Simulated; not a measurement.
# CaF2 (Fluorite, Fm-3m) under uniaxial strain along [110], part 3 of 3

Aim: how do the optical modes of CaF2 (Fluorite, Fm-3m) shift and split under this strain?

DFT LDA, scalar-relativistic, plane waves, PAW; PAW set soft_1.

So far, mean static dielectric tensor (ions relaxed, fixed cell): step 4 (zone-centre response at rest) 7.27.

## Step 8: Zone-centre modes of the member: uniaxial strain of -4 % along [110]

The zone-centre modes follow for uniaxial strain of -4 % along [110].

input.yaml reads:

```yaml
crystal:
  lattice:
    - [-0.0780795576, 2.6343377192, 2.6843682079]
    - [2.6343377192, -0.0780795576, 2.6843682079]
    - [2.5562581616, 2.5562581616, 0.0]
  atoms:
    - { symbol: F, position: [0.2552479074, 0.2552479074, 0.2447520926] }
    - { symbol: F, position: [0.7447520926, 0.7447520926, 0.7552479074] }
    - { symbol: Ca, position: [0.0, 0.0, 0.0] }
kpoints:
  mp_grid: { grid: [8, 8, 8] }
hamiltonian:
  xc: lda
  pseudopotentials: { kind: paw, paw: { folder: soft_1 }, xc_functional: pbe }
scf:
  occupations: { method: fixed }
output:
  eigenvalues: true
phonons:
  method: dfpt
```

Run with:

```sh
> dft run input.yaml --threads 4 --pin off --max-ram 10240MiB --backend cpu --events-out ev --progress --plain --runs-dir out
```

Numbers of over 12 decimals in the logs are rounded to 6 here.

The program printed:

```text
[...]
Crystal: 3 atoms, lattice volume = 37.225 Å³
Basis set: ecut = 420 eV, 717 PW (Γ), exchange–correlation on 54×54×54 points (8 copies of the dense FFT grid, shifted against one another)
Bands: 16, of which v1, the nominal top of the filled ones, is band 12 counted from 1 (11 counted from 0)
Symmetry: 8 space group operations
k-points: 150 of 512 (irreducible under 2 space group operations, time reversal used)
[...]
k-point 2: bands = [... 8 lower, 1.9627, 2.8682, 3.2408, 3.2937, 12.6356, 13.2718, 13.3961, 15.3627]
  k-point 149: bands = [... 8 lower, 2.1232, 3.3242, 3.5274, 3.7475, 11.9083, 13.6561, 14.3189, 15.0821]
[...]
ASR residual: 2.012e-4 → 0.000e0 eV/Å²; symmetrization residual: 7.275e-7 eV/Å²
  ASR residual per site (eV/Å²): 2.01e-4 2.01e-4 1.93e-4
  Γ frequencies (cm⁻¹): 0.00 0.00 0.00 259.15 291.92 310.98 338.07 347.37 355.33
[...]
[key lines of the parts left out:]
SCF converged after 9 iterations
Free energy (F): -3366.643090 eV
Fermi energy:    3.854072 eV
```

It took 22 s on 4 threads of Intel Xeon at 2.50GHz (Skylake/Cascade Lake), shared host; peak memory 0.56 GiB.

This step gave:

```
sum-rule residual before enforcement                    : 2.01e-4 eV/Å²
highest optical mode at the zone centre (no LO-TO term) : 355.3 cm⁻¹
lowest optical zone-centre mode                         : 259.1 cm⁻¹
```

Without the LO-TO term. Patterns of degenerate modes are one choice out of their space. Modes at Γ, with each element's share of the kinetic energy:

```
mode  frequency (cm⁻¹)  symmetry  F %  Ca %
   1               0.0  acoustic   49    51
   2               0.0  acoustic   49    51
   3               0.0  acoustic   49    51
   4             259.1       B2u   51    49
   5             291.9       B1u   51    49
   6             311.0       B3u   51    49
   7             338.1        Ag  100     0
   8             347.4       B3g  100     0
   9             355.3       B2g  100     0
```

Without the LO-TO term the lowest optical mode is real, 259 cm⁻¹, and the highest lies at 355.3 cm⁻¹.

## Step 9: All members side by side

The members are set side by side, also those not shown above.

Stress is positive in compression; energies are extrapolated to zero smearing, and E0 is that at rest; the edges not held and the atoms are relaxed in each cell. State of the crystal along the series:

```
strain (%)  stress along the axis (GPa)  free strain along [-110] (%)  free strain along [001] (%)  E - E0 (meV/atom)  gap on mesh (eV)
        -4                        4.666                         1.865                       0.8112              7.411             7.421
        -3                        3.475                          1.39                       0.5837              4.156             7.414
        -2                        2.299                        0.9195                       0.3722              1.861             7.404
        -1                        1.139                         0.453                       0.1764             0.4799             7.393
         0                    -0.008845                             0                            0                  0             7.379
         1                       -1.122                       -0.4526                      -0.1688             0.4888             7.337
         2                       -2.212                       -0.8933                      -0.3191              1.781             7.294
         3                        -3.27                        -1.323                       -0.455              3.904             7.249
         4                       -4.293                        -1.739                      -0.5771              6.802             7.204
```

Without the LO-TO term; optical modes are counted from below at rest and tracked from member to member by their patterns, and modes that stay within 0.3 cm⁻¹ of each other stand once; labels, where given, are those at rest, then, where named, those of the strained cell; the edges not held and the atoms are relaxed in each cell. Optical modes along the series:

```
strain (%)  optical mode 1 T1u single part (cm⁻¹)  optical mode 2 T1u single part (cm⁻¹)  optical mode 3 T1u single part (cm⁻¹)  optical mode 4 T2g single part (cm⁻¹)  optical mode 5 T2g single part (cm⁻¹)  optical mode 6 T2g to Ag single part (cm⁻¹)
        -4                                    311                                  291.9                                  259.1                                  355.3                                  347.4                                        338.1
        -3                                  303.7                                  288.1                                    264                                  351.8                                  345.2                                        337.8
        -2                                  295.7                                  284.4                                  268.8                                  347.9                                    343                                        337.9
        -1                                  287.1                                    281                                  273.4                                  343.6                                  340.9                                        338.3
         0                                  277.9                                  277.9                                  277.9                                  338.8                                  338.8                                        338.8
         1                                  268.1                                  275.1                                  282.3                                  333.8                                  336.8                                        339.7
         2                                  257.7                                  272.6                                  286.6                                  328.4                                  334.9                                        340.7
         3                                  246.7                                  270.4                                  290.7                                  322.8                                    333                                        341.9
         4                                  235.2                                  268.6                                  294.6                                  316.8                                  331.1                                        343.2
```

Value and slope at zero strain of a cubic (a lower polynomial where under five rows exist) through the rows within 2 % of rest. Slopes at rest:

```
                                mode  frequency (cm⁻¹)  shift per percent of strain (cm⁻¹)  shift per GPa of compressive stress (cm⁻¹)
      optical mode 1 T1u single part             277.9                               -9.53                                        8.42
      optical mode 2 T1u single part             277.9                               -2.98                                        2.63
      optical mode 3 T1u single part             277.9                                4.43                                       -3.91
      optical mode 4 T2g single part             338.8                               -4.91                                        4.34
      optical mode 5 T2g single part             338.8                               -2.06                                        1.82
optical mode 6 T2g to Ag single part             338.8                                0.72                                       -0.63
```

## Step 10: Results

| Item | Value |
| --- | --- |
| members | 9 |
| highest optical mode at the zone centre (no LO-TO term), at rest | 338.8 cm⁻¹ |
| Young’s modulus along [110] | 113 GPa |
| optical mode 3 T1u single part, shift per percent | 4.43 cm⁻¹ |
| optical mode 4 T2g single part, shift per percent | -4.91 cm⁻¹ |
| optical mode 5 T2g single part, shift per percent | -2.06 cm⁻¹ |
| optical mode 6 T2g to Ag single part, shift per percent | 0.72 cm⁻¹ |

What this shows: The stress changes by 1.13 GPa for each percent, a Young’s modulus of 113 GPa along [110]. For each percent the free edges respond with -0.45 % along [-110] and -0.17 % along [001]. The strain lowers the symmetry: the level at 338.8 cm⁻¹ splits, into 355.3, 347.4 and 338.1 cm⁻¹ at -4 %. Within 2 % of rest optical mode 6 T2g to Ag single part bends away from a straight line, so a single slope holds only near rest. The fastest shift in the table of slopes is -9.5 cm⁻¹ for each percent (optical mode 1 T1u single part), or 8.4 cm⁻¹ for each GPa of compressive stress. For small strain, the measured shift of a line that Raman or infrared light can see, divided by its slope, estimates the stress, if the state of stress is of this kind. For infrared-active modes these slopes hold for the transverse lines; longitudinal ones carry the field and shift otherwise. These are harmonic frequencies at zero temperature: anharmonic shifts, linewidths and thermal expansion are left out. The PAW files were made for PBE; the program adapts parts of them to the functional of the run, but their partial waves stay those of PBE, an approximation that was not tested in this session. Only the zone centre was solved, so an instability at another wavevector cannot show here.

[Logs are printed without paths, hosts, clocks, repeated set-up lines and the standing remarks that a program may print on its own settings, such as how far it seeks lower states.]

[Hosts, paths, dates, database ids (printed as entryN), source tags and the programs' standing remarks are cut or masked in the printed files.]
